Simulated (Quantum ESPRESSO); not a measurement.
# PbF2 (Fluorocronite): functionals and potentials for phonons, part 4 of 5

Aim: how far do the phonons of PbF2 (Fluorocronite) hang on the functional and the potentials?

Quantum ESPRESSO 7.5; DFT LDA, scalar-relativistic, plane waves, PseudoDojo norm-conserving pseudopotentials.

So far, mean static dielectric tensor (ions relaxed, fixed cell): step 6 (zone-centre analysis) 22.3; step 11 (PBE PseudoDojo norm-conserving, cell volume +10.1 %) 31.1.

The database entry behind the starting cell differs from later determinations by our own check (0.1 to 0.3 % short, probably kX units), so it need not match the best structure at ambient conditions.

### 14. Relaxing the cell and atoms, rVV10, GBRV ultrasoft

The potential files change with the level, under the same file names as before; they were made for another functional, which input_dft overrides.

This step: DFT rVV10, scalar-relativistic, plane waves, GBRV ultrasoft pseudopotentials (Quantum ESPRESSO 7.5).

Contents of relax.in:

```
&CONTROL
  calculation   = 'vc-relax'
  prefix        = 'x'
  outdir        = './tmp'
  pseudo_dir    = './pseudo'
  tprnfor       = .true.
  tstress       = .true.
  forc_conv_thr = 2.0d-05
  etot_conv_thr = 1.0d-07
  nstep         = 40
/
&SYSTEM
  ibrav       = 2
  celldm(1)   = 10.98130646
  nat         = 3
  ntyp        = 2
  ecutwfc     = 54
  ecutrho     = 324.0
  input_dft   = 'rvv10'
  occupations = 'fixed'
  nbnd        = 16
/
&ELECTRONS
  conv_thr         = 1.0d-11
  mixing_beta      = 0.7
  electron_maxstep = 100
/
&IONS
/
&CELL
  press_conv_thr = 0.2
/
ATOMIC_SPECIES
 Pb    207.2000  Pb.upf
 F      18.9984  F.upf
ATOMIC_POSITIONS crystal
 Pb     0.000000000   0.000000000   0.000000000
 F      0.750000000   0.750000000   0.750000000
 F      0.250000000   0.250000000   0.250000000
K_POINTS automatic
 6 6 6 0 0 0
```

Run with:

```
$ OMP_NUM_THREADS=1 mpirun -n 4 pw.x -nk 4 -in relax.in > relax.out
```

What it wrote:

```text
[banners, grids, parts of the stress and lines that vanish by symmetry left out]
[banner, memory and clock lines left out]
Program PWSCF v.7.5

[...]
Exchange-correlation= RVV10
                           (   1   4  13   4  26   0   0)
[...]
kinetic-energy cutoff     =      54.0000  Ry
     charge density cutoff     =     324.0000  Ry
     scf convergence threshold =      1.0E-11
[...]
energy convergence thresh.=      1.0E-07
     force convergence thresh. =      2.0E-05
     press convergence thresh. =      2.0E-01
     Exchange-correlation= RVV10
                           (   1   4  13   4  26   0   0)
[...]
48 Sym. Ops., with inversion, found
[...]
number of k points=    16
[...]
c_bands:  2 eigenvalues not converged
[...]
End of self-consistent calculation
[...]
charge density cutoff     =     324.0000  Ry
     scf convergence threshold =      1.0E-13
[...]
press convergence thresh. =      2.0E-01
     Exchange-correlation= RVV10
                           (   1   4  13   4  26   0   0)
[...]
48 Sym. Ops., with inversion, found
[...]
number of k points=    16
[...]
End of self-consistent calculation
[...]
highest occupied, lowest unoccupied level (ev):     4.7875    9.0709
!    total energy              =    -261.94318122 Ry
[...]
convergence has been achieved in  12 iterations
[...]
atom    1 type  1   force =     0.00000000    0.00000000    0.00000000
     atom    2 type  2   force =    -0.00000000    0.00000000   -0.00000000
     atom    3 type  2   force =    -0.00000000   -0.00000000   -0.00000000
     Total force =     0.000000     Total SCF correction =     0.000000
[...]
total   stress  (Ry/bohr**3)                   (kbar)     P=        0.12
[...]
XML data file, charge density, pseudopotentials, collected wavefunctions
```

Run time: 23 s. Hardware: 4 MPI ranks of AMD EPYC 9B45 (Zen 5), shared host; 92 s of CPU time.

Relaxation path:

```csv
step,energy less that of the first step (eV),largest force (eV/Å),pressure (GPa),volume (Å³)
1,0.0000,0.0000,6.79,49.06
2,-0.0542,0.0000,3.42,50.78
3,-0.0760,0.0000,0.40,52.65
4,-0.0763,0.0000,0.03,52.91
5,-0.0763,0.0000,0.00,52.93
6,-0.0763,0.0000,0.00,52.93
7,-0.0772,0.0000,0.01,52.93
```

```csv
"conventional cell, symmetrised",before,after,change
a (Å),5.811,5.960,+2.6 %
b (Å),5.811,5.960,+2.6 %
c (Å),5.811,5.960,+2.6 %
volume (Å³/atom),16.35,17.64,+7.9 %
```

Final coordinates:

```
CELL_PARAMETERS angstrom
-2.98003 0.00000 2.98003
0.00000 2.98003 2.98003
-2.98003 2.98003 0.00000
ATOMIC_POSITIONS crystal
Pb 0.00000 0.00000 0.00000
F 0.75000 0.75000 0.75000
F 0.25000 0.25000 0.25000
```

This step gave:

| Item | Value |
| --- | --- |
| volume per atom | 17.64 Å³ |
| pressure | 0.01200 GPa |
| gap on the k-mesh | 4.283 eV |

The volume changes by +7.9 % from the cell with which this run began.

### 15. Ground state, rVV10, GBRV ultrasoft

Contents of scf.in:

```
&CONTROL
  calculation = 'scf'
  prefix      = 'x'
  outdir      = './tmp'
  pseudo_dir  = './pseudo'
  tprnfor     = .true.
  tstress     = .true.
/
&SYSTEM
  ibrav       = 2
  celldm(1)   = 11.26287957
  nat         = 3
  ntyp        = 2
  ecutwfc     = 45.0
  ecutrho     = 270.0
  input_dft   = 'rvv10'
  occupations = 'fixed'
  nbnd        = 16
/
&ELECTRONS
  conv_thr         = 1.0d-12
  mixing_beta      = 0.7
  electron_maxstep = 100
/
ATOMIC_SPECIES
 Pb    207.2000  Pb.upf
 F      18.9984  F.upf
ATOMIC_POSITIONS crystal
 Pb     0.000000000   0.000000000   0.000000000
 F      0.750000000   0.750000000   0.750000000
 F      0.250000000   0.250000000   0.250000000
K_POINTS automatic
 8 8 8 0 0 0
```

Run with:

```
$ OMP_NUM_THREADS=1 mpirun -n 4 pw.x -nk 4 -in scf.in > scf.out
```

What it wrote:

```text
[banners, grids, parts of the stress and lines that vanish by symmetry left out]
[banner, memory and clock lines left out]
Program PWSCF v.7.5

[...]
Exchange-correlation= RVV10
                           (   1   4  13   4  26   0   0)
[...]
kinetic-energy cutoff     =      45.0000  Ry
     charge density cutoff     =     270.0000  Ry
     scf convergence threshold =      1.0E-12
[...]
Exchange-correlation= RVV10
                           (   1   4  13   4  26   0   0)
[...]
48 Sym. Ops., with inversion, found
[...]
number of k points=    29
[...]
End of self-consistent calculation
[...]
highest occupied, lowest unoccupied level (ev):     4.8072    9.0710
!    total energy              =    -261.94285450 Ry
[...]
convergence has been achieved in  14 iterations
[...]
atom    1 type  1   force =     0.00000000    0.00000000    0.00000000
     atom    2 type  2   force =     0.00000000    0.00000000    0.00000000
     atom    3 type  2   force =     0.00000000    0.00000000    0.00000000
     Total force =     0.000000     Total SCF correction =     0.000000
[...]
total   stress  (Ry/bohr**3)                   (kbar)     P=       -0.32
[...]
XML data file, charge density, pseudopotentials, collected wavefunctions
```

The job ended after 6.6 s (4 MPI ranks; 26 s of CPU time).

Numbers from this step:

| Item | Value |
| --- | --- |
| pressure | -0.032 GPa |
| gap on the k-mesh | 4.264 eV |

### 16. Zone-centre response, rVV10, GBRV ultrasoft

It starts from a fresh copy of the ground state of step 15.

Contents of ph.in:

```
phonons
&INPUTPH
  prefix = 'x'
  outdir = './tmp'
  fildyn = 'g.dyn'
  tr2_ph = 1.0d-18
  epsil  = .true.
/
0.000000000000 0.000000000000 0.000000000000
```

Run with:

```
$ OMP_NUM_THREADS=1 mpirun -n 4 ph.x -nk 4 -in ph.in > ph.out
```

What it wrote:

```text
[banners, grids, parts of the stress and lines that vanish by symmetry left out]
[banner, memory and clock lines left out]
Program PHONON v.7.5

[...]
Exchange-correlation= RVV10
                           (   1   4  13   4  26   0   0)
[...]
kinetic-energy cut-off    =      45.0000  Ry
     charge density cut-off    =     270.0000  Ry
     convergence threshold     =      1.0E-18
[...]
Exchange-correlation= RVV10
                           (   1   4  13   4  26   0   0)
[...]
q = (   0.0000000   0.0000000   0.0000000 )
     49 Sym.Ops. (with q -> -q+G )
     G cutoff =  867.5668  (  26717 G-vectors)     FFT grid: ( 45, 45, 45)
     G cutoff =  578.3778  (  14361 G-vectors)  smooth grid: ( 36, 36, 36)
     number of k points=    29
[...]
Mode symmetry, O_h (m-3m)  point group:
[...]
Dielectric constant
[...]
End of electric fields calculation
          Dielectric constant in cartesian axis
[...]
Effective charges Sum: Mean:       -0.00160
[...]
Effective charges (d Force / dE) in cartesian axis with asr applied:
           atom    1  Pb    Mean Z*:        3.16640
[...]
atom    2  F     Mean Z*:       -1.58320
[...]
atom    3  F     Mean Z*:       -1.58320
[...]
q = (    0.000000000   0.000000000   0.000000000 )
[...]
freq (    1) =      -0.535908 [THz] =     -17.875958 [cm-1]
     freq (    2) =      -0.535908 [THz] =     -17.875958 [cm-1]
     freq (    3) =      -0.535908 [THz] =     -17.875958 [cm-1]
     freq (    4) =       3.602748 [THz] =     120.174736 [cm-1]
     freq (    5) =       3.602748 [THz] =     120.174736 [cm-1]
     freq (    6) =       3.602748 [THz] =     120.174736 [cm-1]
     freq (    7) =       7.477130 [THz] =     249.410198 [cm-1]
     freq (    8) =       7.477130 [THz] =     249.410198 [cm-1]
     freq (    9) =       7.477130 [THz] =     249.410198 [cm-1]
[...]
Mode symmetry, O_h (m-3m)  point group:
     freq (   1-   3) =        -17.9  [cm-1]   --> T_1u G_15  G_4- I
     freq (   4-   6) =        120.2  [cm-1]   --> T_1u G_15  G_4- I
     freq (   7-   9) =        249.4  [cm-1]   --> T_2g G_25' G_5+ R
```

It took 98 s on 4 MPI ranks.

Read from the output:

* miss of the charge sum rule: 0.001600 e
* largest acoustic frequency at the zone centre before the sum rule: -17.88 cm⁻¹
* highest optical zone-centre mode (no LO-TO term): 249.4 cm⁻¹
* lowest optical zone-centre mode: 120.2 cm⁻¹
* mean high-frequency dielectric constant: 3.358
* largest Born charge in size (third of the trace): 3.166 e

Born charge (rows field, columns displacement), before the sum rule (e), principal values of the symmetric part by kind of site:

```csv
atom,atoms with these values,low,middle,high,mean
Pb1,1,3.17,3.17,3.17,3.17
F2,2,-1.58,-1.58,-1.58,-1.58
```

In full for Pb1:

```
3.17 0.00 0.00
0.00 3.17 0.00
0.00 0.00 3.17
```

The acoustic modes at Γ come out as far as 17.9 cm⁻¹ from zero, where they should vanish, a sizeable error of basis and grid or of the response kernel of this functional; the Born charges miss their sum rule by 0.0016 e, which is good.

### 17. Zone-centre analysis, rVV10, GBRV ultrasoft

Contents of dynmat.in:

```
&INPUT
  fildyn = 'g.dyn'
  asr    = 'simple'
  fileig = 'dynmat.eig'
  lperm  = .true.
/
```

Run with:

```
$ dynmat.x -in dynmat.in > dynmat.out
```

What it wrote:

```text
[banners, grids, parts of the stress and lines that vanish by symmetry left out]
[banner, memory and clock lines left out]
Program DYNMAT v.7.5

     Reading Dynamical Matrix from file g.dyn
     ...Force constants read
     ...epsilon and Z* read
     A direction for q was not specified:TO-LO splitting will be absent

     Polarizability (A^3 units)
     multiply by 0.559898 for Clausius-Mossotti correction
         9.932262    0.000000   -0.000000
         0.000000    9.932262    0.000000
[...]
IR activities are in (D/A)^2/amu units

# mode   [cm-1]    [THz]      IR
    1     -0.00   -0.0000    0.0000
    2      0.00    0.0000    0.0000
[...]
8    249.88    7.4914    0.0000
    9    249.88    7.4914    0.0000

Electronic dielectric permittivity tensor (relative, adimensional)
[...]
... with zone-center polar mode contributions
[...]
0.000000   23.114084   -0.000000
         0.000000   -0.000000   23.114084

[end of the log left out, with the tail of the file of modes that dynmat.x writes under the same name]
```

Wall time 0.55 s (1 thread).

Numbers from this step:

- highest optical zone-centre mode (no LO-TO term): 249.9 cm⁻¹
- lowest optical zone-centre mode: 121.2 cm⁻¹
- mean static dielectric constant: 23.11

Unit eigenvectors of the mass-weighted matrix after the sum rule; no LO-TO term. The modes at Γ (shares of kinetic energy by element, %):

```csv
mode,frequency (cm⁻¹),symmetry,Pb %,F %
1,0.0,acoustic,85,15
2,0.0,acoustic,85,15
3,0.0,acoustic,85,15
4,121.2,T1u,15,85
5,121.2,T1u,15,85
6,121.2,T1u,15,85
7,249.9,T2g,0,100
8,249.9,T2g,0,100
9,249.9,T2g,0,100
```

With rVV10 and GBRV ultrasoft the highest optical mode lies at 250 cm⁻¹, -4.6 % from the first level, in a cell 7.9 % larger.

### 18. Check by a frozen phonon, rVV10, GBRV ultrasoft

The atoms are moved along one mode, by 0.015 Å at most in any Cartesian component, and the restoring forces give its frequency without the response code: a check of the response kernel of this functional.

Contents of frozen.in:

```
&CONTROL
  calculation = 'scf'
  prefix      = 'x'
  outdir      = './tmp'
  pseudo_dir  = './pseudo'
  tprnfor     = .true.
/
&SYSTEM
  ibrav       = 2
  celldm(1)   = 11.26287957
  nat         = 3
  ntyp        = 2
  ecutwfc     = 45.0
  ecutrho     = 270.0
  input_dft   = 'rvv10'
  occupations = 'fixed'
  nbnd        = 16
/
&ELECTRONS
  conv_thr         = 1.0d-11
  mixing_beta      = 0.7
  electron_maxstep = 100
/
ATOMIC_SPECIES
 Pb    207.2000  Pb.upf
 F      18.9984  F.upf
ATOMIC_POSITIONS crystal
 Pb     0.000000000   0.000000000   0.000000000
 F      0.746554107   0.751456685   0.753576822
 F      0.253445893   0.248543315   0.246423178
K_POINTS automatic
 8 8 8 0 0 0
```

Run with:

```
$ OMP_NUM_THREADS=1 mpirun -n 4 pw.x -nk 4 -in frozen.in > frozen.out
```

What it wrote:

```text
[banners, grids, parts of the stress and lines that vanish by symmetry left out]
[banner, memory and clock lines left out]
Program PWSCF v.7.5

[...]
Exchange-correlation= RVV10
                           (   1   4  13   4  26   0   0)
[...]
kinetic-energy cutoff     =      45.0000  Ry
     charge density cutoff     =     270.0000  Ry
     scf convergence threshold =      1.0E-11
[...]
Exchange-correlation= RVV10
                           (   1   4  13   4  26   0   0)
[...]
2 Sym. Ops., with inversion, found
[...]
number of k points=   260
[...]
c_bands:  1 eigenvalues not converged
     c_bands:  1 eigenvalues not converged
     c_bands:  1 eigenvalues not converged
[...]
End of self-consistent calculation
[...]
highest occupied, lowest unoccupied level (ev):     4.8174    9.0694
!    total energy              =    -261.94277139 Ry
[...]
convergence has been achieved in  10 iterations
[...]
atom    1 type  1   force =     0.00000000    0.00000000    0.00000000
     atom    2 type  2   force =     0.00002972   -0.00253645    0.00100000
     atom    3 type  2   force =    -0.00002972    0.00253645   -0.00100000
     Total force =     0.003856     Total SCF correction =     0.000000

     XML data file, charge density, pseudopotentials, collected wavefunctions
```

Elapsed: 18 s, on 4 MPI ranks; 72 s of CPU time.

This step gave:

| Quantity | Value |
| --- | --- |
| gap on the k-mesh | 4.252 eV |
| frequency from the forces | 249.4 cm⁻¹ |
| frequency from linear response | 249.9 cm⁻¹ |

The forces give 249.4 cm⁻¹ against 249.9 cm⁻¹ from linear response after the sum rule and 249.4 cm⁻¹ before it.

### 19. Check by a frozen phonon, rVV10, GBRV ultrasoft

The atoms are moved along one mode, by 0.015 Å at most in any Cartesian component, and the restoring forces give its frequency without the response code: a check of the response kernel of this functional.

Changes to frozen.in since step 18:

```diff
@@ -27,5 +27,5 @@
 ATOMIC_POSITIONS crystal
- Pb     0.000000000   0.000000000   0.000000000
- F      0.746554107   0.751456685   0.753576822
- F      0.253445893   0.248543315   0.246423178
+ Pb    -0.000462838  -0.000460256   0.000432326
+ F      0.752524117   0.752509390   0.747642530
+ F      0.252524117   0.252509390   0.247642530
 K_POINTS automatic
```

What it wrote:

```text
[banners, grids, parts of the stress and lines that vanish by symmetry left out]
[banner, memory and clock lines left out]
Program PWSCF v.7.5

[...]
Exchange-correlation= RVV10
                           (   1   4  13   4  26   0   0)
[...]
kinetic-energy cutoff     =      45.0000  Ry
     charge density cutoff     =     270.0000  Ry
     scf convergence threshold =      1.0E-11
[...]
Exchange-correlation= RVV10
                           (   1   4  13   4  26   0   0)
[...]
number of k points=   260
[...]
End of self-consistent calculation
[...]
highest occupied, lowest unoccupied level (ev):     4.8074    9.0710
!    total energy              =    -261.94283470 Ry
[...]
convergence has been achieved in  12 iterations
[...]
atom    1 type  1   force =    -0.00004011    0.00003580    0.00118846
     atom    2 type  2   force =     0.00002155   -0.00001953   -0.00059428
     atom    3 type  2   force =     0.00001856   -0.00001626   -0.00059418
     Total force =     0.001457     Total SCF correction =     0.000009

     XML data file, charge density, pseudopotentials, collected wavefunctions
```

Elapsed: 19 s, on 4 MPI ranks; 77 s of CPU time.

Read from the output:

```
gap on the k-mesh              : 4.264 eV
frequency from the forces      : 120.7 cm⁻¹
frequency from linear response : 121.2 cm⁻¹
```

The forces give 120.7 cm⁻¹ against 121.2 cm⁻¹ from linear response after the sum rule and 120.2 cm⁻¹ before it.

### 20. Relaxation, PBE+D3(BJ), GBRV ultrasoft

The potential files stay those of the level before.

This step: DFT PBE+D3(BJ), scalar-relativistic, plane waves, GBRV ultrasoft pseudopotentials (Quantum ESPRESSO 7.5).

Changes to relax.in since step 14:

```diff
@@ -12,11 +12,13 @@
 &SYSTEM
-  ibrav       = 2
-  celldm(1)   = 10.98130646
-  nat         = 3
-  ntyp        = 2
-  ecutwfc     = 54
-  ecutrho     = 324.0
-  input_dft   = 'rvv10'
-  occupations = 'fixed'
-  nbnd        = 16
+  ibrav           = 2
+  celldm(1)       = 10.98130646
+  nat             = 3
+  ntyp            = 2
+  ecutwfc         = 54
+  ecutrho         = 324.0
+  occupations     = 'fixed'
+  nbnd            = 16
+  vdw_corr        = 'grimme-d3'
+  dftd3_version   = 4
+  dftd3_threebody = .false.
 /
```

Run with:

```
$ OMP_NUM_THREADS=1 mpirun -n 4 pw.x -nk 4 -in relax.in > relax.out
```

What it wrote:

```text
[banners, grids, parts of the stress and lines that vanish by symmetry left out]
[banner, memory and clock lines left out]
Program PWSCF v.7.5

[...]
kinetic-energy cutoff     =      54.0000  Ry
     charge density cutoff     =     324.0000  Ry
     scf convergence threshold =      1.0E-11
[...]
energy convergence thresh.=      1.0E-07
     force convergence thresh. =      2.0E-05
     press convergence thresh. =      2.0E-01
     Exchange-correlation=  SLA  PW   PBX  PBC
                           (   1   4   3   4   0   0   0)
[...]
48 Sym. Ops., with inversion, found
[...]
number of k points=    16
[...]
End of self-consistent calculation
[...]
highest occupied, lowest unoccupied level (ev):     6.1127   10.5479
!    total energy              =    -261.62883904 Ry
[...]
convergence has been achieved in  12 iterations
[...]
charge density cutoff     =     324.0000  Ry
     scf convergence threshold =      1.0E-13
[...]
press convergence thresh. =      2.0E-01
     Exchange-correlation=  SLA  PW   PBX  PBC
                           (   1   4   3   4   0   0   0)
[...]
48 Sym. Ops., with inversion, found
[...]
number of k points=    16
[...]
End of self-consistent calculation
[...]
highest occupied, lowest unoccupied level (ev):     4.9313    9.3741
!    total energy              =    -261.63389218 Ry
[...]
convergence has been achieved in  19 iterations
[...]
atom    1 type  1   force =    -0.00000000   -0.00000000    0.00000000
     atom    2 type  2   force =     0.00000000   -0.00000000   -0.00000000
     atom    3 type  2   force =     0.00000000    0.00000000   -0.00000000
     Total force =     0.000000     Total SCF correction =     0.000000
[...]
total   stress  (Ry/bohr**3)                   (kbar)     P=        0.15
[...]
XML data file, charge density, pseudopotentials, collected wavefunctions
```

Run time: 14 s. Hardware: 4 MPI ranks; 53 s of CPU time.

Step by step:

```csv
step,energy less that of the first step (eV),largest force (eV/Å),pressure (GPa),volume (Å³)
1,0.0000,0.0000,6.22,49.06
2,-0.0463,0.0000,3.31,50.63
3,-0.0673,0.0000,0.58,52.40
4,-0.0681,0.0000,0.04,52.79
5,-0.0681,0.0000,0.00,52.82
6,-0.0681,0.0000,0.00,52.82
7,-0.0688,0.0000,0.01,52.82
```

```csv
"conventional cell, symmetrised",before,after,change
a (Å),5.811,5.956,+2.5 %
b (Å),5.811,5.956,+2.5 %
c (Å),5.811,5.956,+2.5 %
volume (Å³/atom),16.35,17.61,+7.7 %
```

Final coordinates:

```
CELL_PARAMETERS angstrom
-2.97804 0.00000 2.97804
0.00000 2.97804 2.97804
-2.97804 2.97804 0.00000
ATOMIC_POSITIONS crystal
Pb 0.00000 0.00000 0.00000
F 0.75000 0.75000 0.75000
F 0.25000 0.25000 0.25000
```

Numbers from this step:

```yaml
volume_per_atom: 17.61 Å³
pressure: 0.015 GPa
gap_on_the_k_mesh: 4.443 eV
```

The volume changes by +7.7 % from the cell with which this run began.

(Part 4 of 5 ends here.)

[Host names and launcher messages were left out of these logs when they were recorded.]

[Logs are printed without paths, hosts, clocks, repeated set-up lines and the standing remarks that a program may print on its own settings, such as how far it seeks lower states.]

[Hosts, paths, dates, database ids (printed as entryN), source tags and the programs' standing remarks are cut or masked in the printed files.]
